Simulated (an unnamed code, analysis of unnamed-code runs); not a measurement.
# V_F (F centre) in LiF (Fm-3m), charge 0

Wanted: the geometry of V_F (F centre) at charge 0 in LiF (Fm-3m), and the states that it brings. We take a cell of 64 host atoms with 1 F taken out.

Main program and level: unnamed code; plane-wave PAW DFT, PBE; relaxation and single points of a defect supercell.

## (1) Starting point

The cell holds 63 atoms: 32 Li and 31 F. Its edges and angles: a = 8.135 Å, b = 8.135 Å, c = 8.135 Å, α = 90.0°, β = 90.0°, γ = 90.0°. It derives from LiF (space group Fm-3m). Nearest the centre at fractional (0.250, 0.500, 0.500): Li28 at 2.03 Å, Li27 at 2.03 Å, Li25 at 2.03 Å, Li19 at 2.03 Å, Li12 at 2.03 Å, Li56 at 2.03 Å, F31 at 2.88 Å, F24 at 2.88 Å.

Coordinates:

```xyz
63
Lattice="8.1350 0.0000 0.0000 0.0000 8.1350 0.0000 0.0000 0.0000 8.1350" Properties=species:S:1:pos:R:3 pbc="T T T"
Li    0.0000    0.0000    0.0000
Li    0.0000    2.0337    2.0337
Li    2.0337    0.0000    2.0337
Li    2.0337    2.0337    0.0000
F     0.0000    0.0000    2.0337
F     0.0000    2.0337    0.0000
F     2.0337    0.0000    0.0000
F     2.0337    2.0337    2.0337
Li    0.0000    0.0000    4.0675
Li    0.0000    2.0337    6.1012
Li    2.0337    0.0000    6.1012
Li    2.0337    2.0337    4.0675
F     0.0000    0.0000    6.1012
F     0.0000    2.0337    4.0675
F     2.0337    0.0000    4.0675
F     2.0337    2.0337    6.1012
Li    0.0000    4.0675    0.0000
Li    0.0000    6.1012    2.0337
Li    2.0337    4.0675    2.0337
Li    2.0337    6.1012    0.0000
F     0.0000    4.0675    2.0337
F     0.0000    6.1012    0.0000
F     2.0337    4.0675    0.0000
F     2.0337    6.1012    2.0337
Li    0.0000    4.0675    4.0675
Li    0.0000    6.1012    6.1012
Li    2.0337    4.0675    6.1012
Li    2.0337    6.1012    4.0675
F     0.0000    4.0675    6.1012
F     0.0000    6.1012    4.0675
F     2.0337    6.1012    6.1012
Li    4.0675    0.0000    0.0000
Li    4.0675    2.0337    2.0337
Li    6.1012    0.0000    2.0337
Li    6.1012    2.0337    0.0000
F     4.0675    0.0000    2.0337
F     4.0675    2.0337    0.0000
F     6.1012    0.0000    0.0000
F     6.1012    2.0337    2.0337
Li    4.0675    0.0000    4.0675
Li    4.0675    2.0337    6.1012
Li    6.1012    0.0000    6.1012
Li    6.1012    2.0337    4.0675
F     4.0675    0.0000    6.1012
F     4.0675    2.0337    4.0675
F     6.1012    0.0000    4.0675
F     6.1012    2.0337    6.1012
Li    4.0675    4.0675    0.0000
Li    4.0675    6.1012    2.0337
Li    6.1012    4.0675    2.0337
Li    6.1012    6.1012    0.0000
F     4.0675    4.0675    2.0337
F     4.0675    6.1012    0.0000
F     6.1012    4.0675    0.0000
F     6.1012    6.1012    2.0337
Li    4.0675    4.0675    4.0675
Li    4.0675    6.1012    6.1012
Li    6.1012    4.0675    6.1012
Li    6.1012    6.1012    4.0675
F     4.0675    4.0675    6.1012
F     4.0675    6.1012    4.0675
F     6.1012    4.0675    4.0675
F     6.1012    6.1012    6.1012
```

The host's dielectric constants go in as inputs: 2.05 for the electrons alone, 11.08 with the ions, from a response run on this crystal (DFPT, PBE) at that run's own cell.

The cell's shortest repeat is 8.1 Å.

Spin is on, and the cell's moment is fixed at 1 μB.

## (2) Geometry, PBE

Each atom starts 0.05 Å or so off its site in a random direction: a symmetric start keeps its symmetry, and would miss off-centre moves and Jahn–Teller distortions. Forces are taken at the zone centre alone. The electron count is odd, so at least one spin is unpaired; this run locks the moment at 1 μB.

q0_M1.relax_smeared/input.yaml reads:

```yaml
crystal:
  lattice:
    - [4.06748282, 0.0, 0.0]
    - [0.0, 4.06748282, 0.0]
    - [0.0, 0.0, 4.06748282]
  atoms:
    - { symbol: Li, position: [0.0, 0.0, 0.0] }
    - { symbol: Li, position: [0.0, 0.5, 0.5] }
    - { symbol: Li, position: [0.5, 0.0, 0.5] }
    - { symbol: Li, position: [0.5, 0.5, 0.0] }
    - { symbol: F, position: [0.0, 0.0, 0.5] }
    - { symbol: F, position: [0.0, 0.5, 0.0] }
    - { symbol: F, position: [0.5, 0.0, 0.0] }
    - { symbol: F, position: [0.5, 0.5, 0.5] }
  supercell: [2, 2, 2]
  defects: [{ vacancy: 30 }]
basis:
  ecutwfc: 420
  xc_grid: 2
hamiltonian:
  xc: pbe
kpoints:
  mp_grid: { grid: [1, 1, 1] }
magnetization:
  spin_polarized: true
  initial_magnetization: 1
  spin_locking: { lock_magnetization: hard }
scf:
  occupations: { method: fermi_dirac, width: 0.01 }
  max_iter: 80
output:
  forces: true
  charged_corrections: { epsilon: 2.05, static_epsilon: 11.08 }
relax:
  f_tol: 0.01
  max_steps: 80
  random_displacement: { amplitude: 0.05, seed: 7 }
checkpoint:
  write: "../q0_M1.relax_smeared.run"
  compress: false
  write_wavefunctions: true
  write_every: 100000
```

Launch:

```
$ dft run input.yaml --threads 4 --pin off --max-ram 7536MiB --backend cpu --events-out ev --progress --plain --runs-dir out
```

Numbers of over 12 decimals in the logs are rounded to 6 here.

The program printed:

```text
[... repeated set-up lines and file paths are left out, and long positions are rounded to six places ...]
Engine: dft, x86_64-unknown-linux-gnu
Pseudopotentials: kind: paw
Pseudopotential: Li, paw, valence charge 3, recommended cutoff 420 eV (normal), Li.paw
Pseudopotential: F, paw, valence charge 7, recommended cutoff 420 eV (normal), F.paw
Functional definition: PBE
  parameter kappa = 0.804
  parameter beta = 0.066725
  exchange = pbe_x(kappa = kappa, mu = beta*pi^2/3)
  correlation = pbe_c(beta = beta)
Crystal: 63 atoms, lattice volume = 538.353 Å³
Basis set: ecut = 420 eV, 10443 PW (Γ), exchange–correlation on 120×120×120 points (8 copies of the dense FFT grid, shifted against one another)
Bands: 220, of which v1, the nominal top of the filled ones, is band 157 counted from 1 (156 counted from 0)
Symmetry: 1 space group operations
k-points: 1
Non-local potential: Li, projectors of the file, l = 0: 3, l = 1: 2, l = 2: 1
Non-local potential: F, projectors of the file, l = 0: 2, l = 1: 2, l = 2: 1
PAW form: soft (Blöchl's): semilocal exchange-correlation on the pseudo side does not see the compensation charge
PAW one-centre angular grid: Li, 110 points (default); XC on 64 Gauss nodes
PAW one-centre angular grid: F, 110 points (default); XC on 64 Gauss nodes
Initial density: superposition of atomic densities (chi_scale 0.1, normalization cell, long waves kept (reshape's long-wave potential 0.35 eV rms))
Starting moments: Σ|m| = 1 μB on 63 of 63 sites
Initial wavefunctions: pseudopotential atomic-orbital guess
Functional: x = pbe(κ = 0.804, μ = 0.219515), c = pbe(β = 0.066725)
SCF iter   1: F=—  HF=-31704.365930 eV  |F-HF|=—  |Δ(HF+E_count)|=         —  Δρ=3.06e-2 (↑2.85e-2 ↓3.06e-2)  dr2=1.11e1  dr2_m=9.47e-2  M=1.000 μB ∫|m|=1.023 μB  β_m=0.30  ethr=3.10e-3  ⟨swp⟩=5.0  Hψ=1718  notcnv=0  defer=58
preconditioner: auto → Resta (q_TF=auto, 2.493 Å⁻¹)  ε∞=2.8  [insulator: Δε(μ)=3.742 eV  Ē_g=18.926 eV  σ=0.010 eV  W_gap=1.00  n_scr=146 (ndim 8)  ℏωp=25.3 eV  f_vac=0.000  D(μ)=0.00/eV (n_scr^D=0)  ε∞_Penn≈2.8]
spin=Collinear: Resta preconditioning applied to the charge; magnetization (m = ρ↑ − ρ↓) channel mixes plain (no charge-response kernel on spin).
SCF iter   2: F=—  HF=-31704.138495 eV  |F-HF|=—  |Δ(HF+E_count)|=   2.27e-1  Δρ=2.13e-2 (↑1.96e-2 ↓2.13e-2)  dr2=5.35e0  dr2_m=5.16e-2  M=1.000 μB ∫|m|=1.021 μB  β_m=0.60  ethr=3.10e-3  ⟨swp⟩=2.0  Hψ=515  notcnv=0  defer=118
SCF iter   3: F=—  HF=-31704.439573 eV  |F-HF|=—  |Δ(HF+E_count)|=   3.01e-1  Δρ=6.16e-3 (↑6.16e-3 ↓6.10e-3)  dr2=5.28e-1  dr2_m=1.13e-3  M=1.000 μB ∫|m|=1.016 μB  β_m=0.60  ethr=1.71e-3  ⟨swp⟩=4.0  Hψ=842  notcnv=0  defer=114
SCF iter   4: F=—  HF=-31704.410145 eV  |F-HF|=—  |Δ(HF+E_count)|=   2.94e-2  Δρ=1.28e-3 (↑1.17e-3 ↓1.28e-3)  dr2=1.55e-2  dr2_m=2.48e-4  M=1.000 μB ∫|m|=1.015 μB  β_m=0.80  ethr=1.69e-4  ⟨swp⟩=3.5  Hψ=587  notcnv=0  defer=110
SCF iter   5: F=—  HF=-31704.453538 eV  |F-HF|=—  |Δ(HF+E_count)|=   4.34e-2  Δρ=2.95e-4 (↑2.88e-4 ↓2.95e-4)  dr2=1.21e-3  dr2_m=3.68e-6  M=1.000 μB ∫|m|=1.014 μB  β_m=0.78  ethr=4.96e-6  ⟨swp⟩=3.5  Hψ=654  notcnv=0  defer=110
SCF iter   6: F=—  HF=-31704.454200 eV  |F-HF|=—  |Δ(HF+E_count)|=   6.62e-4  Δρ=1.43e-4 (↑1.43e-4 ↓1.40e-4)  dr2=2.51e-4  dr2_m=4.33e-7  M=1.000 μB ∫|m|=1.014 μB  β_m=0.69  ethr=3.86e-7  ⟨swp⟩=2.5  Hψ=704  notcnv=0  defer=110
SCF iter   7: F=—  HF=-31704.454164 eV  |F-HF|=—  |Δ(HF+E_count)|=   3.60e-5  Δρ=2.23e-5 (↑2.23e-5 ↓1.91e-5)  dr2=6.26e-6  dr2_m=1.64e-7  M=1.000 μB ∫|m|=1.014 μB  β_m=0.85  ethr=8.02e-8  ⟨swp⟩=2.0  Hψ=583  notcnv=0  defer=110
SCF iter   8: F=-31704.454168 eV  HF=-31704.454168 eV  |F-HF|=2.06e-7  |Δ(HF+E_count)|=   3.45e-6  Δρ=6.16e-6 (↑5.95e-6 ↓6.16e-6)  dr2=6.14e-7  dr2_m=3.28e-9  M=1.000 μB ∫|m|=1.014 μB  ethr=7.99e-10  ⟨swp⟩=3.0  Hψ=1054  notcnv=0
SCF 1 converged in 8 iterations: F = -31704.454168 eV  dr2 = 6.14e-7
  greatest PAW one-centre occupation: 1.000 electrons in one spin orbital (limit 2), on the Li atom at site 55 (counted from 0), in its partial waves of l = 0
relax step   1: F+E_penalty+E_count = -31704.45416756 eV  Δ(F+E_penalty+E_count) = +0.000e0 eV  max|allowed force component| = 3.364e-1 eV/Å  Δτ_max = 0.0000 Å  (8 SCF iters, dr2 threshold 2.50e-6 eV, accepted)
[... the SCF cycles and remarks between the steps are left out from here to the last step ...]
relax step   2: F+E_penalty+E_count = -31704.64316915 eV  Δ(F+E_penalty+E_count) = -1.890e-1 eV  max|allowed force component| = 2.090e-1 eV/Å  Δτ_max = 0.0579 Å  (6 SCF iters, dr2 threshold 7.07e-6 eV, accepted)
relax step   3: F+E_penalty+E_count = -31704.77369994 eV  Δ(F+E_penalty+E_count) = -1.305e-1 eV  max|allowed force component| = 1.119e-2 eV/Å  Δτ_max = 0.0562 Å  (6 SCF iters, dr2 threshold 2.73e-6 eV, accepted)
SCF iter   1: F=—  HF=-31704.772913 eV  |F-HF|=—  |Δ(HF+E_count)|=         —  Δρ=1.73e-4 (↑1.58e-4 ↓1.73e-4)  dr2=2.40e-4  dr2_m=6.22e-7  M=1.000 μB ∫|m|=1.013 μB  β_m=0.30  ethr=8.93e-7  ⟨swp⟩=4.0  Hψ=950  notcnv=0  defer=110
SCF iter   2: F=—  HF=-31704.772948 eV  |F-HF|=—  |Δ(HF+E_count)|=   3.57e-5  Δρ=1.24e-4 (↑1.14e-4 ↓1.24e-4)  dr2=1.34e-4  dr2_m=3.37e-7  M=1.000 μB ∫|m|=1.013 μB  β_m=0.65  ethr=7.68e-8  ⟨swp⟩=1.0  Hψ=506  notcnv=0  defer=110
SCF iter   3: F=—  HF=-31704.772989 eV  |F-HF|=—  |Δ(HF+E_count)|=   4.10e-5  Δρ=1.33e-5 (↑1.32e-5 ↓1.33e-5)  dr2=2.55e-6  dr2_m=8.42e-10  M=1.000 μB ∫|m|=1.013 μB  β_m=0.64  ethr=4.29e-8  ⟨swp⟩=2.5  Hψ=562  notcnv=0  defer=110
SCF iter   4: F=—  HF=-31704.773992 eV  |F-HF|=—  |Δ(HF+E_count)|=   1.00e-3  Δρ=6.35e-6 (↑6.17e-6 ↓6.35e-6)  dr2=3.99e-7  dr2_m=5.41e-10  M=1.000 μB ∫|m|=1.013 μB  β_m=0.75  ethr=8.16e-10  ⟨swp⟩=2.0  Hψ=575  notcnv=0  defer=110
SCF iter   5: F=-31704.773992 eV  HF=-31704.773992 eV  |F-HF|=1.87e-8  |Δ(HF+E_count)|=   2.66e-7  Δρ=1.34e-6 (↑1.28e-6 ↓1.34e-6)  dr2=2.48e-8  dr2_m=4.05e-11  M=1.000 μB ∫|m|=1.013 μB  ethr=3.19e-11  ⟨swp⟩=3.0  Hψ=1074  notcnv=0
SCF 4 converged in 5 iterations: F = -31704.773992 eV  dr2 = 2.48e-8
relax step   4: F+E_penalty+E_count = -31704.77399179 eV  Δ(F+E_penalty+E_count) = -2.919e-4 eV  max|allowed force component| = 1.370e-3 eV/Å  Δτ_max = 0.0029 Å  (5 SCF iters, accepted)
NSCF: frozen V_eff on 1 k-points
the band table was solved once a step of the walk had ended and its energy, with any forces and stress, was formed, with the checks that follow a solve (1988 applications of the Hamiltonian). They found nothing against the state; [...]
SCF converged after 5 iterations
Magnetization: 1.0000 μB (157.0000 up, 156.0000 down)
Absolute magnetization: 1.0139 μB (∫|ρ↑−ρ↓|, with the PAW one-centre terms)
Spin contamination: 0.0006 ħ² per cell (⟨S²⟩ above its minimum at these occupations)
Per-site moments (μB) at R_I (Å): [(9.669051996367707e-5, 0.837626), (0.000199308, 0.837514), (0.000397959, 0.834385), [... 60 left out ...]
Free energy (F): -31704.773992 eV
Harris-Foulkes:  -31704.773992 eV  (|F-HF|=1.87e-8)
Internal energy: -31704.773992 eV  (E = F + TS)
E sigma→0 (E₀):  -31704.773992 eV
Fermi energy:    7.252344 (↑ 8.092929, ↓ 4.328008) eV
--- Per-component energies (eV) ---
  E_band       = -3834.811372
  E_kinetic    = 7161.612740
  E_local      = -20833.564976  (includes V_loc(G=0)·N_el)
  E_nonlocal   = 1216.345964
  E_hartree    = 7372.320686
  E_xc         = -2854.993598
  E_vxc        = -3662.011637  (∫ρ·V_xc dr)
  E_paw        = -6895.258918  (= ΣΔE_a)
  E_vpaw       = -2461.905544  (= ΣTr[D̂ρ^β])
  E_aug_tail   = 0.069322  (compensation charges beyond the density's cutoff)
  E_ewald      = -16871.305210
  E_smearing   = -0.000000  (= −TS)
  E_closure    = 0.000000  (closes the sum)
  Σ components = -31704.773992   (vs F -31704.773992, Δ=0.00e0)
--- Forces (eV/Å), atoms counted from 1 ---
  atom   1  Li     0.00005355     0.00009971     0.00015377
  atom   2  Li     0.00039721     0.00051974     0.00069367
  [... 9 atoms left out ...]
  atom  12  Li     0.00006711     0.00123710     0.00025659
  [... 6 atoms left out ...]
  atom  19  Li    -0.00020814    -0.00004039     0.00128622
  [... 1 atom left out ...]
  atom  21  F     -0.00097007     0.00005868    -0.00083760
  [... 2 atoms left out ...]
  atom  24  F     -0.00013661     0.00097008    -0.00082614
  atom  25  Li     0.00100043     0.00023428     0.00006545
  [... 1 atom left out ...]
  atom  27  Li    -0.00000532     0.00015827    -0.00136435
  atom  28  Li    -0.00007059    -0.00091753     0.00000153
  [... 2 atoms left out ...]
  atom  31  F      0.00004795     0.00091107     0.00099905
  [... 24 atoms left out ...]
  atom  56  Li    -0.00104092     0.00010474     0.00019894
  [... 3 atoms left out ...]
  atom  60  F      0.00115180    -0.00020563     0.00104477
  [... 3 atoms left out ...]
  max |Σ_I F_I| component: 1.62e-3 eV/Å
--- Band table (eV) ---
  k-point 0 ↑: bands = ["-40.3386", "-40.3127", "-40.3126", "-40.3047", [... 212 left out ...] "17.7447", "17.7883", "17.7883", "17.7883"]
  k-point 0 ↓: bands = ["-40.3368", "-40.3112", "-40.3112", "-40.3037", [... 212 left out ...] "17.7480", "17.7931", "17.7932", "17.7932"]
--- Relaxed structure (4 steps of the walk, 4 accepted, 0 SCFs on fresh bases) ---
  F+E_penalty+E_count = -31704.77399179 eV   max|allowed force component| = 1.370e-3 eV/Å
  atoms:
    - { symbol: Li, position: [0.000134, -0.000761, -0.000161] }
    - { symbol: Li, position: [0.000948, 0.249664, 0.250261] }
    [... 9 atoms left out ...]
    - { symbol: Li, position: [0.250518, 0.243029, 0.499833] }
    [... 6 atoms left out ...]
    - { symbol: Li, position: [0.250533, 0.499245, 0.243627] }
    [... 1 atom left out ...]
    - { symbol: F, position: [-0.000357, 0.499242, 0.248963] }
    [... 2 atoms left out ...]
    - { symbol: F, position: [0.250527, 0.750124, 0.248961] }
    - { symbol: Li, position: [-0.005678, 0.499228, 0.499851] }
    [... 1 atom left out ...]
    - { symbol: Li, position: [0.250519, 0.499229, 0.756069] }
    - { symbol: Li, position: [0.250525, 0.755439, 0.499856] }
    [... 2 atoms left out ...]
    - { symbol: F, position: [0.250519, 0.750128, 0.750732] }
    [... 24 atoms left out ...]
    - { symbol: Li, position: [0.506726, 0.499237, 0.499839] }
    [... 3 atoms left out ...]
    - { symbol: F, position: [0.501395, 0.499250, 0.750729] }
    [... 3 atoms left out ...]
```

Wall time 9.5 s (4 threads of Intel Xeon 6975P-C (Granite Rapids), shared host); peak memory 1.1 GiB; 35 s of CPU time.

The steps of the relaxation:

```
step  energy less that of the first step (eV)  largest force component (eV/Å)
   1                                   0.0000                          0.3364
   2                                  -0.1890                          0.2090
   3                                  -0.3195                          0.0112
   4                                  -0.3198                          0.0014
```

The atoms that moved most (Å, from the sites as typed, ahead of the random displacement, the mean shift of all atoms taken out):

```
atom      dx      dy      dz  length
Li19   0.000   0.000  -0.051   0.051
Li27   0.000   0.000   0.051   0.051
Li12   0.000  -0.051   0.000   0.051
Li56   0.050   0.000   0.000   0.050
Li25  -0.050   0.000   0.000   0.050
Li28   0.000   0.050   0.000   0.050
 Li4   0.000  -0.011   0.000   0.011
Li50   0.000   0.000  -0.011   0.011
```

The largest force component ends at 0.0014 eV/Å, within the tolerance of 0.01 eV/Å. The energy fell by 0.32 eV, counted from the randomly displaced start.

Neighbours of the ideal centre at the end:

```
atom  distance (Å)
Li28         2.078
Li25         2.080
Li27         2.083
Li19         2.086
Li56         2.088
Li12         2.090
 F30         2.879
 F31         2.881
 F29         2.882
 F24         2.883
 F21         2.884
 F61         2.885
 F14         2.888
 F60         2.888
 F16         2.890
 F52         2.890
```

[end of part 1 of 2]

[Logs are printed without paths, hosts, clocks, repeated set-up lines and the standing remarks that a program may print on its own settings, such as how far it seeks lower states.]

[Hosts, paths, dates, database ids (printed as entryN), source tags and the programs' standing remarks are cut or masked in the printed files.]

[A defect's name tells the site on which it was built; relaxed atoms can leave that site.]

[For some hosts the program warned that the k-mesh of the response run may be too coarse for force constants and the static dielectric constant; such warnings are not shown here.]
